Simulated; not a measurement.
## Band gap of HgS (P3_221) from density functionals to GW

Wanted: a ladder of band gaps for HgS (P3_221), from density functionals to G0W0.

Method: density functionals, hybrids and G0W0, plane waves, PAW.

This is a report of a sequence of runs, with most program output left out.

In doubt: masses and optical values from hybrid runs of this build are listed as unsure (step 10), which bears on the screening that GW takes from such a start.

### Step 1. The starting structure

It takes space group P3_221 (No. 154, trigonal). Conventional cell: a = 4.431 Å, b = 4.431 Å, c = 9.746 Å, α = 90.00°, β = 90.00°, γ = 120.00°. Hg has 2 S at 2.39 Å nearest. Nearest to S lie 2 Hg at 2.39 Å. Farther neighbours and most contacts between anions are not listed.

The cell and positions are those that the Materials Project relaxed with its own functionals (PBE, PBE+U or r2SCAN), kept fixed. Spin-orbit coupling is left out unless a step names it. The default PAW set here is soft_2. Its files were made with PBE.

### Step 2. LDA on the 6×6×2 mesh

This step: DFT, LDA, plane waves, PAW.

Contents of input.yaml:

```yaml
crystal:
  lattice:
    - [4.4307081365, 0.0, 0.0]
    - [-2.2153540683, 3.837105803, 0.0]
    - [0.0, 0.0, 9.745591]
  atoms:
    - { symbol: Hg, position: [0.24155, 0.0, 0.66666667] }
    - { symbol: Hg, position: [0.75845, 0.75845, 0.0] }
    - { symbol: Hg, position: [0.0, 0.24155, 0.33333333] }
    - { symbol: S, position: [0.543488, 0.0, 0.16666667] }
    - { symbol: S, position: [0.456512, 0.456512, 0.5] }
    - { symbol: S, position: [0.0, 0.543488, 0.83333333] }
kpoints:
  mp_grid: { grid: [6, 6, 2] }
  band_path:
    path:
      - [0.0, 0.0, 0.0]
      - [0.5, 0.0, 0.0]
      - [0.33333333, 0.33333333, 0.0]
      - [0.0, 0.0, 0.5]
      - [0.5, 0.0, 0.5]
      - [0.33333333, 0.33333333, 0.5]
      - [0.0, 0.0, 0.3]
    npoints: 1
hamiltonian:
  xc: lda
scf:
  occupations: { method: fixed }
  n_extra_bands: 6
output:
  eigenvalues: true
```

On the command line:

```bash
$ dft run input.yaml --threads 3 --pin off --max-ram 64512MiB --backend cuda --events-out ev --progress --plain --runs-dir out --devices 1 --max-vram 24GiB  # rebuilt from the run's record
```

Elapsed: 1.8 s, on 1 × NVIDIA H100 80GB HBM3 (shared by 3 runs) with 3 threads of AMD EPYC 7R13 (Zen 3), shared host; peak memory 0.97 GiB; 2.6 s of CPU time.

This step gave:

| Property | Result |
| --- | --- |
| gap | 1.539 eV |
| valence top at | k = (0.000, 0.000, 0.300) |
| conduction bottom at | Γ |
| least direct gap | 1.566 eV |

Over mesh and listed points the gap is 1.539 eV, from k = (0.000, 0.000, 0.300) to k = Γ. The least direct gap found is 1.566 eV, at k = Γ. On the 6×6×2 mesh alone the same run gives 1.554 eV, so that mesh misses an edge of LDA: 1.554 − 1.539 = +0.015 eV.

### Step 3. PBEsol on the 6×6×2 mesh

This step: DFT, PBEsol, plane waves, PAW.

Changes to input.yaml since step 2:

```diff
@@ -25,3 +25,3 @@
 hamiltonian:
-  xc: lda
+  xc: pbesol
 scf:
```

Elapsed: 2.5 s, on 1 × NVIDIA H100 80GB HBM3 (shared by 3 runs) with 3 threads; peak memory 0.97 GiB.

This step gave:

```
gap                  : 1.614 eV
valence top at       : k = (0.000, 0.000, 0.300)
conduction bottom at : Γ
least direct gap     : 1.641 eV
```

Over mesh and listed points the gap is 1.614 eV, from k = (0.000, 0.000, 0.300) to k = Γ. The least direct gap found is 1.641 eV, at k = Γ. On the 6×6×2 mesh alone the same run gives 1.630 eV, so that mesh misses an edge of PBEsol: 1.630 − 1.614 = +0.016 eV. PBEsol against LDA: 1.614 − 1.539 = +0.075 eV, with the same mesh, files and cutoff, and both edges at the same k points.

### Step 4. PBE on the 6×6×2 mesh

Levels along a band path and on the mesh show where this functional puts the band edges.

This step: DFT, PBE, plane waves, PAW.

Changes to input.yaml since step 3:

```diff
@@ -16,14 +16,10 @@
     path:
-      - [0.0, 0.0, 0.0]
-      - [0.5, 0.0, 0.0]
-      - [0.33333333, 0.33333333, 0.0]
-      - [0.0, 0.0, 0.5]
-      - [0.5, 0.0, 0.5]
-      - [0.33333333, 0.33333333, 0.5]
-      - [0.0, 0.0, 0.3]
-    npoints: 1
+      - [[0.0, 0.0, 0.0], [0.5, 0.0, 0.0], [0.33333333, 0.33333333, 0.0], [0.0, 0.0, 0.0], [0.0, 0.0, 0.5], [0.5, 0.0, 0.5], [0.33333333, 0.33333333, 0.5], [0.0, 0.0, 0.5]]
+      - [[0.5, 0.0, 0.5], [0.5, 0.0, 0.0]]
+      - [[0.33333333, 0.33333333, 0.5], [0.33333333, 0.33333333, 0.0]]
+    npoints: 10
 hamiltonian:
-  xc: pbesol
+  xc: pbe
 scf:
-  occupations: { method: fixed }
+  occupations: { method: fermi_dirac, width: 0.02 }
   n_extra_bands: 6
@@ -31 +27,5 @@
   eigenvalues: true
+  write_density: true
+  write_potential: true
+  elf: true
+  volumetric_format: npy
```

The job ended after 3.5 s (1 × NVIDIA H100 80GB HBM3 (shared by 3 runs) with 3 threads; peak memory 1 GiB).

Numbers from this step:

```yaml
gap: 1.681 eV
valence_top_at: k = (0.000, 0.000, 0.300)
conduction_bottom_at: Γ
least_direct_gap: 1.709 eV
```

Over mesh and path the gap is 1.681 eV, from k = (0.000, 0.000, 0.300) to k = Γ. The least direct gap found is 1.709 eV, at k = Γ. On the 6×6×2 mesh alone the same run gives 1.697 eV, so that mesh misses an edge of PBE: 1.697 − 1.681 = +0.016 eV. PBE against PBEsol: 1.681 − 1.614 = +0.067 eV, with the same mesh, files and cutoff, and both edges at the same k points.

### Step 5. PBE+SOC on the 6×6×2 mesh

This run has two-component orbitals with spin-orbit coupling.

This step: DFT, PBE with spin-orbit coupling, plane waves, PAW.

input.yaml, the sections that differ from step 4:

```yaml
kpoints:
  mp_grid: { grid: [6, 6, 2] }
  band_path:
    path:
      - [0.0, 0.0, 0.0]
      - [0.5, 0.0, 0.0]
      - [0.33333333, 0.33333333, 0.0]
      - [0.0, 0.0, 0.5]
      - [0.5, 0.0, 0.5]
      - [0.33333333, 0.33333333, 0.5]
      - [0.0, 0.0, 0.3]
    npoints: 1
scf:
  occupations: { method: fixed }
  n_extra_bands: 12
magnetization:
  noncollinear: true
  spin_orbit: true
# crystal, hamiltonian, output: as in step 4
```

Elapsed: 4.1 s, on 1 × NVIDIA H100 80GB HBM3 (shared by 3 runs) with 3 threads; peak memory 1.2 GiB.

This step gave:

| Item | Value |
| --- | --- |
| gap | 1.686 eV |
| valence top at | k = (0.000, 0.000, 0.300) |
| conduction bottom at | Γ |
| least direct gap | 1.715 eV |

Over mesh and listed points the gap is 1.686 eV, from k = (0.000, 0.000, 0.300) to k = Γ. The least direct gap found is 1.715 eV, at k = Γ. On the 6×6×2 mesh alone the same run gives 1.702 eV, so that mesh misses an edge of PBE+SOC: 1.702 − 1.686 = +0.016 eV. PBE+SOC against PBE: 1.686 − 1.681 = +0.005 eV, with the same mesh, set of files (read in its fully relativistic form for the spin-orbit run) and cutoff, and both edges at the same k points. The spin-orbit run sees mesh and listed points alone, so its gap is an upper bound: the coupling can move an edge off these points, the more so as this crystal has no centre of inversion, and the change over the zone, its sign included where it is small, is not known.

### Step 6. HSE06 on the 6×6×2 mesh

HSE06 mixes in a quarter of exact exchange at short range.

This step: DFT, HSE06, plane waves, PAW.

Changes to input.yaml since step 5:

```diff
@@ -25,9 +25,6 @@
 hamiltonian:
-  xc: pbe
+  xc: hse06
 scf:
   occupations: { method: fixed }
-  n_extra_bands: 12
-magnetization:
-  noncollinear: true
-  spin_orbit: true
+  n_extra_bands: 6
 output:
```

It took 29 s on 1 × NVIDIA H100 80GB HBM3 (shared by 3 runs) with 3 threads; peak memory 1.5 GiB; 40 s of CPU time.

Numbers from this step:

```
gap                     : 2.606 eV
valence top at          : k = (0.000, 0.000, 0.300)
conduction bottom at    : Γ
least direct gap        : 2.631 eV
exact-exchange fraction : 0.25
```

Over mesh and listed points the gap is 2.606 eV, from k = (0.000, 0.000, 0.300) to k = Γ. The least direct gap found is 2.631 eV, at k = Γ. On the 6×6×2 mesh alone the same run gives 2.626 eV, so that mesh misses an edge of HSE06: 2.626 − 2.606 = +0.020 eV. HSE06 against PBE: 2.606 − 1.681 = +0.925 eV, with the same mesh, files and cutoff, and both edges at the same k points.

### Step 7. PBE0 on the 6×6×2 mesh

PBE0 mixes in a quarter of exact exchange at all distances.

This step: DFT, PBE0, plane waves, PAW.

Changes to input.yaml since step 6:

```diff
@@ -25,3 +25,3 @@
 hamiltonian:
-  xc: hse06
+  xc: pbe0
 scf:
@@ -31,5 +31 @@
   eigenvalues: true
-  write_density: true
-  write_potential: true
-  elf: true
-  volumetric_format: npy
```

Elapsed: 16 s, on 1 × NVIDIA H100 80GB HBM3 (shared by 3 runs) with 3 threads; peak memory 1.5 GiB; 34 s of CPU time.

Numbers from this step:

| Item | Value |
| --- | --- |
| gap | 3.284 eV |
| valence top at | k = (0.000, 0.000, 0.300) |
| conduction bottom at | Γ |
| least direct gap | 3.311 eV |
| exact-exchange fraction | 0.25 |

Over mesh and listed points the gap is 3.284 eV, from k = (0.000, 0.000, 0.300) to k = Γ. The least direct gap found is 3.311 eV, at k = Γ. On the 6×6×2 mesh alone the same run gives 3.303 eV, so that mesh misses an edge of PBE0: 3.303 − 3.284 = +0.019 eV. PBE0 against HSE06: 3.284 − 2.606 = +0.678 eV, with the same mesh, files and cutoff, and both edges at the same k points.

### Step 8. DDH-PBE0 on the 6×6×2 mesh

The input asks for a share of exact exchange of one over the crystal's ε∞, which the program works out first.

This step: DFT, dielectric-dependent PBE0 (fraction 1/eps_inf of PBE), plane waves, PAW.

Changes to input.yaml since step 7:

```diff
@@ -12,2 +12,3 @@
     - { symbol: S, position: [0.0, 0.543488, 0.83333333] }
+  host: atoms
 kpoints:
@@ -25,3 +26,6 @@
 hamiltonian:
-  xc: pbe0
+  xc:
+    exchange: pbe
+    correlation: pbe
+    exx: { coeff: inverse_dielectric }
 scf:
```

Wall time 43 s (1 × NVIDIA H100 80GB HBM3 (shared by 3 runs) with 3 threads); peak memory 3 GiB; 1.7 min of CPU time.

Numbers from this step:

```
gap                     : 2.630 eV
valence top at          : k = (0.000, 0.000, 0.300)
conduction bottom at    : Γ
least direct gap        : 2.657 eV
exact-exchange fraction : 0.1508
```

Over mesh and listed points the gap is 2.630 eV, from k = (0.000, 0.000, 0.300) to k = Γ. The least direct gap found is 2.657 eV, at k = Γ. On the 6×6×2 mesh alone the same run gives 2.648 eV, so that mesh misses an edge of DDH-PBE0: 2.648 − 2.630 = +0.018 eV. DDH-PBE0 against PBE0: 2.630 − 3.284 = −0.654 eV, with the same mesh, files and cutoff, and both edges at the same k points.

### Step 9. G0W0@PBE, 6×6×2 mesh, 985 empty bands, screening to 190 eV

G0W0 replaces the xc potential by a self-energy built once from the orbitals of the start. Levels are corrected in the window of bands that the input names, at points of the mesh.

This step: G0W0 on PBE, plane waves, PAW.

Contents of input.yaml:

```yaml
crystal:
  lattice:
    - [4.4307081365, 0.0, 0.0]
    - [-2.2153540683, 3.837105803, 0.0]
    - [0.0, 0.0, 9.745591]
  atoms:
    - { symbol: Hg, position: [0.24155, 0.0, 0.66666667] }
    - { symbol: Hg, position: [0.75845, 0.75845, 0.0] }
    - { symbol: Hg, position: [0.0, 0.24155, 0.33333333] }
    - { symbol: S, position: [0.543488, 0.0, 0.16666667] }
    - { symbol: S, position: [0.456512, 0.456512, 0.5] }
    - { symbol: S, position: [0.0, 0.543488, 0.83333333] }
kpoints:
  mp_grid: { grid: [6, 6, 2] }
hamiltonian:
  xc: pbe
scf:
  occupations: { method: fixed }
gw:
  n_empty_bands: 985
  ecut_chi: 190.0
  qp_bands: [v2, c2]
  qp_kpoints: band_edges
  screening: { model: contour_deformation }
```

Elapsed: 2.2 min, on 1 × NVIDIA H100 80GB HBM3 (shared by 3 runs) with 3 threads; peak memory 4 GiB; 4.1 min of CPU time.

This step gave:

- bands summed: 1024
- RPA ε∞ on this mesh (eigenvalues): 5.532, 5.532, 7.712
- plane waves in the screening matrix: 969
- G0W0 gap over the corrected points: 2.667 eV
- k of the valence top: 0, 0, -0.5
- k of the conduction bottom: 0, 0, 0
- starting gap on the mesh: 1.697 eV
- Z at the valence top: 0.7301
- Z at the conduction bottom: 0.7697
- least direct G0W0 gap over the corrected points: 2.672 eV

Over all 14 irreducible mesh points the G0W0 gap is 2.667 eV, from k = (0.000, 0.000, -0.500) to k = Γ. The PBE gap of this run on the mesh is 1.697 eV. The two states that bound the G0W0 gap lie that far apart at the start, so the correction of the gap is 2.667 − 1.697 = +0.970 eV.

### Step 10. G0W0@HSE06, 6×6×2 mesh, 457 empty bands, screening to 114 eV

This step: G0W0 on HSE06, plane waves, PAW.

Changes to input.yaml since step 9:

```diff
@@ -15,3 +15,3 @@
 hamiltonian:
-  xc: pbe
+  xc: hse06
 scf:
@@ -19,4 +19,4 @@
 gw:
-  n_empty_bands: 985
-  ecut_chi: 190.0
+  n_empty_bands: 457
+  ecut_chi: 114
   qp_bands: [v2, c2]
```

Wall time 1.8 min (1 × NVIDIA H100 80GB HBM3 (shared by 3 runs) with 3 threads); peak memory 2.5 GiB.

This step gave:

```yaml
bands_summed: 496
rpa_eps_infinity_on_this_mesh_eigenvalues: 4.423, 4.423, 5.776
plane_waves_in_the_screening_matrix: 461
g0w0_gap_over_the_corrected_points: 3.156 eV
k_of_the_valence_top: 0, 0, -0.5
k_of_the_conduction_bottom: 0, 0, 0
starting_gap_on_the_mesh: 2.626 eV
z_at_the_valence_top: 0.7681
z_at_the_conduction_bottom: 0.8051
least_direct_g0w0_gap_over_the_corrected_points: 3.161 eV
```

Over all 14 irreducible mesh points the G0W0 gap is 3.156 eV, from k = (0.000, 0.000, -0.500) to k = Γ. The HSE06 gap of this run on the mesh is 2.626 eV. The two states that bound the G0W0 gap lie that far apart at the start, so the correction of the gap is 3.156 − 2.626 = +0.530 eV. G0W0@HSE06 against G0W0@PBE with 496 bands (a further run, in the table below): 3.156 − 2.657 = +0.499 eV, with the same mesh, files and cutoffs, and both edges at the same k points.

### Step 11. G0W0@LDA, 6×6×2 mesh, 457 empty bands, screening to 114 eV

This step: G0W0 on LDA, plane waves, PAW.

Changes to input.yaml since step 10:

```diff
@@ -15,3 +15,3 @@
 hamiltonian:
-  xc: hse06
+  xc: lda
 scf:
```

Wall time 24 s (1 × NVIDIA H100 80GB HBM3 (shared by 3 runs) with 3 threads); peak memory 2.1 GiB.

Numbers from this step:

```
bands summed                                    : 496
RPA ε∞ on this mesh (eigenvalues)               : 5.979, 5.979, 8.383
plane waves in the screening matrix             : 461
G0W0 gap over the corrected points              : 2.563 eV
k of the valence top                            : 0, 0, -0.5
k of the conduction bottom                      : 0, 0, 0
starting gap on the mesh                        : 1.554 eV
Z at the valence top                            : 0.7274
Z at the conduction bottom                      : 0.7663
least direct G0W0 gap over the corrected points : 2.567 eV
```

Over 13 of 14 irreducible mesh points the G0W0 gap is 2.563 eV, from k = (0.000, 0.000, -0.500) to k = Γ. The LDA gap of this run on the mesh is 1.554 eV. The two states that bound the G0W0 gap lie that far apart at the start, so the correction of the gap is 2.563 − 1.554 = +1.009 eV. G0W0@LDA against G0W0@HSE06 with 496 bands: 2.563 − 3.156 = −0.593 eV, with the same mesh, files and cutoffs, and both edges at the same k points.

(Continued in part 2 of 2.)

[Paths, hosts, dates, memory and timing lines, banners, echoed tables and standing remarks are left out of the program output.]

[Logs are printed without paths, hosts, clocks, repeated set-up lines and the standing remarks that a program may print on its own settings, such as how far it seeks lower states.]

[Runs of the session that timed out or met a known fault of the program may be left out.]

[Cells called generated may have been cut or substituted from an entry of the Crystallography Open Database or the Materials Project.]

[Hosts, paths, dates, database ids (printed as entryN), source tags and the programs' standing remarks are cut or masked in the printed files.]

[Where an RPA ε∞ is given, it is that of the G0W0 mesh and is not shown converged in it. Names of k-points follow the symmetry that the program found, which can be lower than the space group named. Band edges on a path are those of the sampled points; other points can move an edge, and change direct to indirect where valleys lie close.]

[Hybrid gaps are those of their k-mesh and are not shown converged in it.]
